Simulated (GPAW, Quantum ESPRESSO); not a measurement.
# O K-edge XANES of Ca3GeO (Pm-3m), part 2 of 4

Do two independent programs agree on the O K edge of Ca3GeO (Pm-3m)? The same cell and functional are run with XSpectra and with GPAW.

Quantum ESPRESSO 7.5 and GPAW 26.7.0; core-hole supercells, plane-wave PAW LDA.

So far. Step 2 (Ground state of the crystal (Quantum ESPRESSO)): The mesh shows no gap, so the system is treated as a metal and the core electron is put at the Fermi level (neutral cell). Step 3 (Spectrum without a core hole, O atom 5 (Quantum …): Main maxima below 24 eV (height): 2.0 eV (1.32), 3.2 eV (1.20), 5.6 eV (2.66), 8.2 eV (1.79), 14.7 eV (1.02) and 22.0 eV (1.12). A K edge sees empty p states on the absorber.

### 6. The atom with a core hole (Quantum ESPRESSO)

Level of this step: all-electron atom with a core hole and its PAW potential, LDA, scalar-relativistic (Quantum ESPRESSO).

The frozen core must hold the hole, so the absorber gets a data set of its own.

O.lda-n-kjpaw-1sch.ld1.in

```
&input
   title='O', zed=8., rel=1, iswitch=3, dft='PZ',
   config='1s1 2s2 2p5'
/
&inputp
   file_pseudopw='O.lda-n-kjpaw-1sch.UPF', author='',
   lpaw=.true.,
   pseudotype=3,
   lloc=-1,
   rcloc=1.1,
   which_augfun='PSQ',
   rmatch_augfun_nc=.true.,
   nlcc=.true.,
   new_core_ps=.true.,
   rcore=0.7,
   tm=.true.,
   zval=7,
   lgipaw_reconstruction=.true., use_paw_as_gipaw=.true.
/
4
2S  1  0  2.00  0.00  1.00  1.30  0.0
2S  1  0  0.00  1.00  1.00  1.30  0.0
2P  2  1  5.00  0.00  0.90  1.35  0.0
2P  2  1  0.00  0.05  0.90  1.35  0.0
```

Launch:

```bash
$ ld1.x < O.lda-n-kjpaw-1sch.ld1.in > O.lda-n-kjpaw-1sch.ld1.out
```

What it wrote:

```text
     [... banner and references ...]
PAW data will be used for GIPAW calculation
     --------------------------- All-electron run ----------------------------

     O
     scalar relativistic calculation

     atomic number is  8.00
     dft =PZ   lsd =0 sic =0 latt =0  beta=0.20 tr2=1.0E-14
     Exchange-correlation= PZ
                           (   1   1   0   0   0   0   0)
     mesh =1095 r(mesh) =  99.04343 a.u. xmin = -7.00 dx = 0.01250
     1 Ry =  13.60569312 eV, c = 137.03599908

     n l     nl                  e(Ry)          e(Ha)          e(eV)
     1 0     1S 1( 1.00)       -41.9355       -20.9678      -570.5619
     2 0     2S 1( 2.00)        -1.9275        -0.9637       -26.2246
     2 1     2P 1( 5.00)        -0.8665        -0.4332       -11.7888

     final scf error:  4.0E-15 reached in  24 iterations

     Etot =    -110.050736 Ry,     -55.025368 Ha,   -1497.316544 eV

     Ekin =     109.503055 Ry,      54.751527 Ha,    1489.864957 eV
     Encl =    -270.735536 Ry,    -135.367768 Ha,   -3683.544616 eV
     Eh   =      63.959833 Ry,      31.979916 Ha,     870.217855 eV
     Exc  =     -12.778088 Ry,      -6.389044 Ha,    -173.854739 eV

     normalization and overlap integrals

     s(1S/1S) =  1.000000  <r> =   0.1934  <r2> =    0.0503  r(max) =   0.1266
     s(1S/2S) = -0.000240
     s(2S/2S) =  1.000000  <r> =   1.0741  <r2> =    1.4086  r(max) =   0.8151
     s(2P/2P) =  1.000000  <r> =   1.0981  <r2> =    1.6070  r(max) =   0.7104

     ------------------------ End of All-electron run ------------------------

     --------------------- Generating PAW atomic setup --------------------

      Generating local potential from pseudized AE potential:
      Matching radius rcloc =   1.1000

[...]
(   1   1   0   0   0   0   0)
     mesh =1095 r(mesh) =  99.04343 a.u. xmin = -7.00 dx = 0.01250
     1 Ry =  13.60569312 eV, c = 137.03599908

     n l     nl                  e(Ry)          e(Ha)          e(eV)
[...]
final scf error:  4.0E-15 reached in  24 iterations

     Etot =    -110.050736 Ry,     -55.025368 Ha,   -1497.316544 eV

     Ekin =     109.503055 Ry,      54.751527 Ha,    1489.864957 eV
     Encl =    -270.735536 Ry,    -135.367768 Ha,   -3683.544616 eV
     Eh   =      63.959833 Ry,      31.979916 Ha,     870.217855 eV
     Exc  =     -12.778088 Ry,      -6.389044 Ha,    -173.854739 eV

     normalization and overlap integrals

     s(1S/1S) =  1.000000  <r> =   0.1934  <r2> =    0.0503  r(max) =   0.1266
     s(1S/2S) = -0.000240
     s(2S/2S) =  1.000000  <r> =   1.0741  <r2> =    1.4086  r(max) =   0.8151
     s(2P/2P) =  1.000000  <r> =   1.0981  <r2> =    1.6070  r(max) =   0.7104

     ------------------------ End of All-electron run ------------------------

     ---------------------- Testing the pseudopotential ----------------------

     O
     scalar relativistic calculation

     atomic number is  8.00   valence charge is  7.00
     dft = SLA  PZ   NOGX NOGC   lsd =0 sic =0 latt =0  beta=0.20 tr2=1.0E-14
     mesh =1095 r(mesh) =  99.04343 xmin = -7.00 dx = 0.01250

     n l     nl             e AE (Ry)        e PS (Ry)    De AE-PS (Ry)
     1 0     2S   1( 2.00)       -1.92747       -1.92748        0.00000
     2 1     2P   1( 5.00)       -0.86646       -0.86647        0.00001

     eps = 5.7E-18  iter =  4

     Etot =    -110.050736 Ry,     -55.025368 Ha,   -1497.316544 eV
     Etotps =   -50.907907 Ry,     -25.453954 Ha,    -692.637362 eV

     Ekin =      48.297585 Ry,      24.148792 Ha,     657.122117 eV
     Encl =    -128.150435 Ry,     -64.075217 Ha,   -1743.575486 eV
     Ehrt =      41.723026 Ry,      20.861513 Ha,     567.670689 eV
     Ecxc =     -12.778083 Ry,      -6.389042 Ha,    -173.854681 eV
     (Ecc =      -0.066544 Ry,      -0.033272 Ha,      -0.905381 eV)

     ---------------------- End of pseudopotential test ----------------------
```

Elapsed: 0.62 s, on 1 MPI rank of Arm Neoverse V2, shared host; peak memory 0.12 GiB.

Removing the core electron and adding it to the valence shell costs the free atom 530.6 eV.

### 7. Supercell with XCH, O atom 5 (Quantum ESPRESSO)

The holes are 6.7 Å apart. The excited electron is kept in the cell, where it fills the lowest empty states and screens the hole.

scf.in

```
&control
   calculation='scf', prefix='x', pseudo_dir='../pp', outdir='tmp', tprnfor=.true.
/
&system
   ibrav=0, nat=10, ntyp=4, nbnd=50
   ecutwfc=50, ecutrho=360
   occupations='smearing', smearing='mv', degauss=0.015
/
&electrons
   conv_thr=1.0e-07, electron_maxstep=120
   mixing_beta=0.5
/
ATOMIC_SPECIES
Ge 1.0 Ge.lda-n-kjpaw.UPF
Ca 1.0 Ca.lda-spn-kjpaw.UPF
O0 1.0 O.lda-n-kjpaw-1sch.UPF
O 1.0 O.lda-n-kjpaw.UPF
CELL_PARAMETERS angstrom
  4.72800000 0.00000000 4.72800000
  0.00000000 4.72800000 4.72800000
  -4.72800000 0.00000000 4.72800000
ATOMIC_POSITIONS crystal
Ge   0.00000000 0.00000000 0.00000000
Ge   0.50000000 0.00000000 0.50000000
Ca   0.50000000 0.00000000 0.00000000
Ca   0.00000000 0.00000000 0.50000000
Ca   0.00000000 0.50000000 0.00000000
Ca   0.50000000 0.50000000 0.50000000
Ca   0.00000000 0.50000000 0.50000000
Ca   0.50000000 0.50000000 0.00000000
O0   0.25000000 0.50000000 0.75000000
O    0.75000000 0.50000000 0.25000000
K_POINTS automatic
5 5 5 0 0 0
```

Launch:

```bash
$ OMP_NUM_THREADS=1 mpirun --oversubscribe --bind-to none -np 4 pw.x -nk 4 -in scf.in > scf.out
```

What it wrote:

```text
     [... banner and references ...]
[banner, memory and clock lines left out]
using ibrav=0 with symmetry is DISCOURAGED, use correct ibrav instead

     G-vector sticks info

     bravais-lattice index     =            0
     lattice parameter (alat)  =      12.6355  a.u.
     unit-cell volume          =    1426.4580 (a.u.)^3
     number of atoms/cell      =           10
     number of atomic types    =            4
     number of electrons       =        81.00
     number of Kohn-Sham states=           50
     kinetic-energy cutoff     =      50.0000  Ry
     charge density cutoff     =     360.0000  Ry
     scf convergence threshold =      1.0E-07
     mixing beta               =       0.5000
     number of iterations used =            8  plain     mixing
     Exchange-correlation= SLA  PZ   NOGX NOGC
                           (   1   1   0   0   0   0   0)

     celldm(1)=  12.635468  celldm(2)=   0.000000  celldm(3)=   0.000000
     celldm(4)=   0.000000  celldm(5)=   0.000000  celldm(6)=   0.000000

     crystal axes: (cart. coord. in units of alat)
               a(1) = (   0.707107   0.000000   0.707107 )
               a(2) = (   0.000000   0.707107   0.707107 )
               a(3) = (  -0.707107   0.000000   0.707107 )

     reciprocal axes: (cart. coord. in units 2 pi/alat)
               b(1) = (  0.707107 -0.707107  0.707107 )
               b(2) = (  0.000000  1.414214 -0.000000 )
               b(3) = ( -0.707107 -0.707107  0.707107 )

     PseudoPot. #1 for Ge:     Pseudo is Projector augmented-wave + core cor, Zval =  4.0

     PseudoPot. #2 for Ca:     Pseudo is Projector augmented-wave + core cor, Zval = 10.0

[...]
Davidson diagonalization with overlap
     ethr =  8.16E-10,  avg # of iterations =  4.9

     End of self-consistent calculation

          k = 0.0000 0.0000 0.0000 (  8609 PWs)   bands (ev):

   -32.6113 -32.5277 -32.5277 -32.5277 -32.4896 -32.4896 -16.4561 -14.1870
   -14.1870 -14.1870 -13.9940 -13.9940 -13.9940 -13.8008 -13.7458 -13.7458
   -13.7420 -13.7420 -13.7420 -13.6632 -13.6632 -13.6632 -13.5943 -13.5943
   -13.5943  -9.7785  -1.3473  -1.3473  -1.3473   0.2720   0.9989   3.4081
     3.4081   3.4081   6.9608   6.9608   6.9608   8.3332   8.3332   8.3332
     8.3498   8.3498   8.8164   8.8164   8.8164   9.1112   9.1112   9.1112
     9.3639  10.9288

     [... bands of 9 further k-points ...]

     the Fermi energy is     9.0934 ev

!    total energy              =   -1190.26976585 Ry
     total all-electron energy =    -16790.430762 Ry
     estimated scf accuracy    <       0.00000004 Ry
     smearing contrib. (-TS)   =      -0.00244980 Ry
     internal energy E=F+TS    =   -1190.26731605 Ry

     The total energy is F=E-TS. E is the sum of the following terms:
     one-electron contribution =    -232.86038440 Ry
     hartree contribution      =     146.82670878 Ry
     xc contribution           =    -102.20022090 Ry
     ewald contribution        =    -354.87355054 Ry
     one-center paw contrib.   =    -647.15986899 Ry

     convergence has been achieved in  13 iterations

     Forces acting on atoms (cartesian axes, Ry/au):

     atom    1 type  1   force =     0.00000000   -0.00000000   -0.00000000
     atom    2 type  1   force =    -0.00000000    0.00000000    0.00000000
     atom    3 type  2   force =     0.00000000   -0.03598612    0.00000000
[...]
atom    9 type  3   force =     0.00000000   -0.00000000    0.00000000
     atom   10 type  4   force =    -0.00000000   -0.00000000    0.00000000

     Total force =     0.088148     Total SCF correction =     0.000759

     XML data file, charge density, pseudopotentials, collected wavefunctions
```

Run time: 50 s. Hardware: 4 MPI ranks; peak memory 0.32 GiB.

Energy with the hole: -228445.448 eV, cores included.

### 8. Spectrum with XCH, O atom 5 (Quantum ESPRESSO)

The Lanczos recursion gives the spectrum without computing empty bands; each polarisation needs a run of its own on the full k mesh. xe0 is set between filled and empty states, and states below it are cut, here at the Fermi level, which holds the excited electron. The file of filecore holds the core orbital, taken from the hole-free data set.

xspectra.in

```
&input_xspectra
   calculation='xanes_dipole', edge='K'
   prefix='x', outdir='tmp', xiabs=3, xe0=9.0934
   xonly_plot=.false., x_save_file='xanes.sav'
   xniter=3000, xcheck_conv=20, xerror=0.005
   xcoordcrys=.false., xepsilon(1)=1, xepsilon(2)=0, xepsilon(3)=0
/
&plot
   xnepoint=413, xemin=-10, xemax=45, terminator=.true., cut_occ_states=.true.
   xgamma=0.4
/
&pseudos
   filecore='../O.wfc'
/
&cut_occ
   cut_desmooth=0.1, cut_stepl=0.05, cut_stepu=0.05, cut_ierror=1e-5
/
6 6 6 0 0 0
```

Launch:

```bash
$ OMP_NUM_THREADS=1 mpirun --oversubscribe --bind-to none -np 4 xspectra.x -nk 4 -in xspectra.in > xspectra.out
```

What it wrote:

```text
     [... banner and references ...]
Reading input_file

     calculation: xanes_dipole

     xepsilon  [cartesian coordinates]:   1.000000   0.000000   0.000000

     xonly_plot: FALSE
        => complete calculation: Lanczos + spectrum plot

     filecore (core-wavefunction file): ../O.wfc

     main plot parameters:
        cut_occ_states: TRUE
        gamma_mode:  constant
        -> using xgamma [eV]:  0.40
        xemin [eV]: -10.00
        xemax [eV]:  45.00
        xnepoint:  413
        xe0 [eV]:   9.093400 (energy zero read in input file)

     WARNING: variable ef_r is obsolete

                      Reading SCF save directory: x.save

     tmp/x.save/

     Exchange-correlation= PZ
                           (   1   1   0   0   0   0   0)

     G-vector sticks info

                           Getting the Fermi energy

     From SCF save directory:
        ehomo [eV]:    9.4292 (highest occupied level)
        elumo [eV]:    9.4592 (lowest occupied level)
        ef    [eV]:    9.4292

     -> ef (in eV) will be written in x_save_file

                           Energy zero of the spectrum

     -> ef will NOT be used as energy zero of the spectrum
       (because xe0 read in input file)

     G-vector sticks info

     bravais-lattice index     =            0
     lattice parameter (alat)  =      12.6355  a.u.
     unit-cell volume          =    1426.4580 (a.u.)^3
     number of atoms/cell      =           10
     number of atomic types    =            4
     number of electrons       =        81.00
     number of Kohn-Sham states=           50
     kinetic-energy cutoff     =      50.0000  Ry
     charge density cutoff     =     360.0000  Ry
     Exchange-correlation= PZ
                           (   1   1   0   0   0   0   0)

     celldm(1)=  12.635468  celldm(2)=   0.000000  celldm(3)=   0.000000
     celldm(4)=   0.000000  celldm(5)=   0.000000  celldm(6)=   0.000000

     crystal axes: (cart. coord. in units of alat)
               a(1) = (   0.707107   0.000000   0.707107 )
               a(2) = (   0.000000   0.707107   0.707107 )
               a(3) = (  -0.707107   0.000000   0.707107 )

     reciprocal axes: (cart. coord. in units 2 pi/alat)
               b(1) = (  0.707107 -0.707107  0.707107 )
               b(2) = (  0.000000  1.414214 -0.000000 )
               b(3) = ( -0.707107 -0.707107  0.707107 )

     PseudoPot. #1 for Ge:     Pseudo is Projector augmented-wave + core cor, Zval =  4.0

     PseudoPot. #2 for Ca:     Pseudo is Projector augmented-wave + core cor, Zval = 10.0

     ../pp/O.lda-n-kjpaw-1sch.UPF
     Pseudo is Projector augmented-wave + core cor, Zval =  7.0
     Shape of augmentation charge: PSQ
     Using radial grid of 1095 points,  4 beta functions with:
                l(1) =   0
                l(2) =   0
                l(3) =   1
                l(4) =   1
     Q(r) pseudized with 0 coefficients

     ../pp/O.lda-n-kjpaw.UPF
     Pseudo is Projector augmented-wave + core cor, Zval =  6.0
     Shape of augmentation charge: PSQ
     Using radial grid of 1095 points,  4 beta functions with:
                l(1) =   0
                l(2) =   0
                l(3) =   1
                l(4) =   1
     Q(r) pseudized with 0 coefficients

     atomic species   valence    mass     pseudopotential
     Ge                4.00     1.00000     Ge( 1.00)
     Ca               10.00     1.00000     Ca( 1.00)
     O0                7.00     1.00000     O ( 1.00)
     O                 6.00     1.00000     O ( 1.00)

     48 Sym. Ops., with inversion, found

   Cartesian axes

     site n.     atom                  positions (alat units)
         1        Ge     tau(   1) = (   0.0000000   0.0000000   0.0000000  )
         2        Ge     tau(   2) = (   0.0000000   0.0000000   0.7071068  )
         3        Ca     tau(   3) = (   0.3535534   0.0000000   0.3535534  )
         4        Ca     tau(   4) = (  -0.3535534   0.0000000   0.3535534  )
         5        Ca     tau(   5) = (   0.0000000   0.3535534   0.3535534  )
         6        Ca     tau(   6) = (   0.0000000   0.3535534   1.0606602  )
         7        Ca     tau(   7) = (  -0.3535534   0.3535534   0.7071068  )
         8        Ca     tau(   8) = (   0.3535534   0.3535534   0.7071068  )
         9        O0     tau(   9) = (  -0.3535534   0.3535534   1.0606602  )
        10        O      tau(  10) = (   0.3535534   0.3535534   1.0606602  )

     number of k points=   216  Marzari-Vanderbilt smearing, width (Ry)=  0.0150

     Number of k-points >= 100: set verbosity='high' to print them.

     Dense  grid:   164193 G-vectors     FFT dimensions: (  80,  80,  80)

     Smooth grid:    68105 G-vectors     FFT dimensions: (  60,  60,  60)

     The potential is recalculated from file :
     tmp/x.save/charge-density

     Starting wfcs are   64 atomic wfcs
     Checking if some PAW data can be deallocated...

               Reading core wavefunction file for the absorbing atom

     ../O.wfc successfully read

                              Attributing the PAW radii
                     for the absorbing atom [units: Bohr radius]

        PAW proj 1: r_paw(l= 0)= 1.95  (1.5*r_cut)
        PAW proj 2: r_paw(l= 0)= 1.95  (1.5*r_cut)
        PAW proj 3: r_paw(l= 1)= 2.03  (1.5*r_cut)
        PAW proj 4: r_paw(l= 1)= 2.03  (1.5*r_cut)

        NB: The calculation will not necessary use all these r_paw values.
            - For a edge in the electric-dipole approximation,
              only the r_paw(l=1) values are used.
            - For a K edge in the electric-quadrupole approximation,
              only the r_paw(l=2) values are used.

            - For a L2 or L3 edge in the electric-quadrupole approximation,

              all projectors (s, p and d) are used.

                          Starting XANES calculation
                     in the electric dipole approximation

     Method of calculation based on the Lanczos recursion algorithm
        - STEP 1: Construction of a kpoint-dependent Lanczos basis,
          in which the Hamiltonian is tridiagonal (each 'iter'
          corresponds to the calculation of one more Lanczos vector)
        - STEP 2: Calculation of the cross-section as a continued fraction
          averaged over the k-points.

     ... Begin STEP 1 ...

        Radial transition matrix element(s) used in the calculation of the
        initial vector of the Lanczos basis (|tilde{phi}_abs> normalized)
        | For PAW proj. (l=1) #1: radial matrix element =   0.161351071
        | For PAW proj. (l=1) #2: radial matrix element =   0.207521030

NB: the    54 k-point are not all listed below because npool=  4
        |-------------------------------------------------------------
        ! k-point #     1:  ( 0.0000,  0.0000,  0.0000),  0.0093,   1
        |-------------------------------------------------------------
 okvan= T
        |   Norm of the initial Lanczos vector: 0.11109612E+00
        |   Estimated error at iter     20:   1.00503727
        |   Estimated error at iter     40:   0.44629322
        |   Estimated error at iter     60:   0.22112892
        |   Estimated error at iter     80:   0.17216530
        |   Estimated error at iter    100:   0.02179607
[...]
!   => CONVERGED at iter    160 with error=  0.00133042
        |-------------------------------------------------------------
        ! k-point #     2:  (-0.1179, -0.1179,  0.1179),  0.0093,   1
        |-------------------------------------------------------------
 okvan= T
        |   Norm of the initial Lanczos vector: 0.11106500E+00
[...]
!   => CONVERGED at iter    420 with error=  0.00484924
        |-------------------------------------------------------------
     [... 51 further k-points ...]
        ! k-point #    54:  (-0.4714, -0.2357,  0.7071),  0.0093,   1
        |-------------------------------------------------------------
 okvan= T
        |   Norm of the initial Lanczos vector: 0.11107335E+00
[...]
|   Estimated error at iter    400:   0.00610390
        |   Estimated error at iter    420:   0.00558937
        |   Estimated error at iter    440:   0.00559306
        !   => CONVERGED at iter    460 with error=  0.00444064

     Results of STEP 1 successfully written in x_save_file
     x_save_file name:
     ->  xanes.sav
     x_save_file version:  2

     ... End STEP 1 ...

     ... Begin STEP 2 ...

     The spectrum is calculated using the following parameters:
        xe0 [eV]:    9.0934
        the occupied states are elimintate from the spectrum
        xemin [eV]: -10.00
        xemax [eV]:  45.00
        xnepoint:  413
        constant broadening parameter [eV]:    0.400
        Core level energy [eV]:  -543.1
         (from electron binding energy of neutral atoms in X-ray data booklet)

     Cross-section successfully written in xanes.dat

     ... End STEP 2 ...

                                END JOB XSpectra
```

The job ended after 3.1 min (4 MPI ranks; peak memory 0.24 GiB).

The O K spectrum, O atom 5, excited-electron core hole (neutral cell) (energy from the energy zero of the input (xe0, at the border of filled and empty states); intensity scaled to a mean of 1 over the first 20 eV; the points at xe0, where the cut of filled states can leave a spike, are interpolated):

```
E (eV)  intensity
 -2.00       0.09
 -1.25       0.15
 -0.50       0.33
  0.25       1.19
  1.00       1.66
  1.75       1.39
  2.50       1.08
  3.25       1.55
  4.00       2.50
  4.75       2.02
  5.50       1.13
  6.25       0.86
  7.00       1.27
  7.75       0.67
  8.50       0.38
  9.25       0.40
 10.00       0.54
 10.75       0.56
 11.50       0.71
 12.25       0.70
 13.00       0.88
 13.75       1.09
 14.50       0.97
 15.25       0.92
 16.00       0.74
 16.75       0.70
 17.50       0.78
 18.25       0.74
 19.00       0.66
 19.75       0.83
 20.50       1.31
 21.25       1.03
 22.00       0.83
 22.75       0.98
 23.50       1.07
 24.25       0.93
 25.00       0.68
 25.75       0.69
 26.50       0.80
 27.25       0.80
 28.00       0.78
 28.75       0.68
 29.50       0.71
 30.25       0.69
 31.00       0.79
 31.75       0.75
```

Main maxima below 24 eV (height): 0.8 eV (1.69), 3.9 eV (2.51), 7.0 eV (1.28), 13.8 eV (1.09), 20.6 eV (1.33) and 23.1 eV (1.16). 

The total-energy difference is 535.15 eV. One term is added: -8.83 eV, since the hole is spin-paired here and a spin-polarised one costs that much less in the free atom (computed apart). The photon energy is then 526.32 eV. The functional leaves an error in such absolute values: in the free atom LDA prices this hole 4.1 eV below PBE (computed apart), and PBE is itself good to a few eV.

(Part 2 of 4 ends here.)

[Banner, clock and machine lines of the logs are left out without a mark of their own.]

[Logs are printed without paths, hosts, clocks, repeated set-up lines and the standing remarks that a program may print on its own settings, such as how far it seeks lower states.]

[Hosts, paths, dates, database ids (printed as entryN), source tags and the programs' standing remarks are cut or masked in the printed files.]

[Lists of maxima count a maximum above −3 eV only where it reaches 4 % of the highest in the window and stands out from its surroundings by 2 % of it (1.5 % where it reaches 55 %); shoulders and weaker maxima are passed over, and of the rest the first, up to two pre-edge ones and the few strongest are named.]
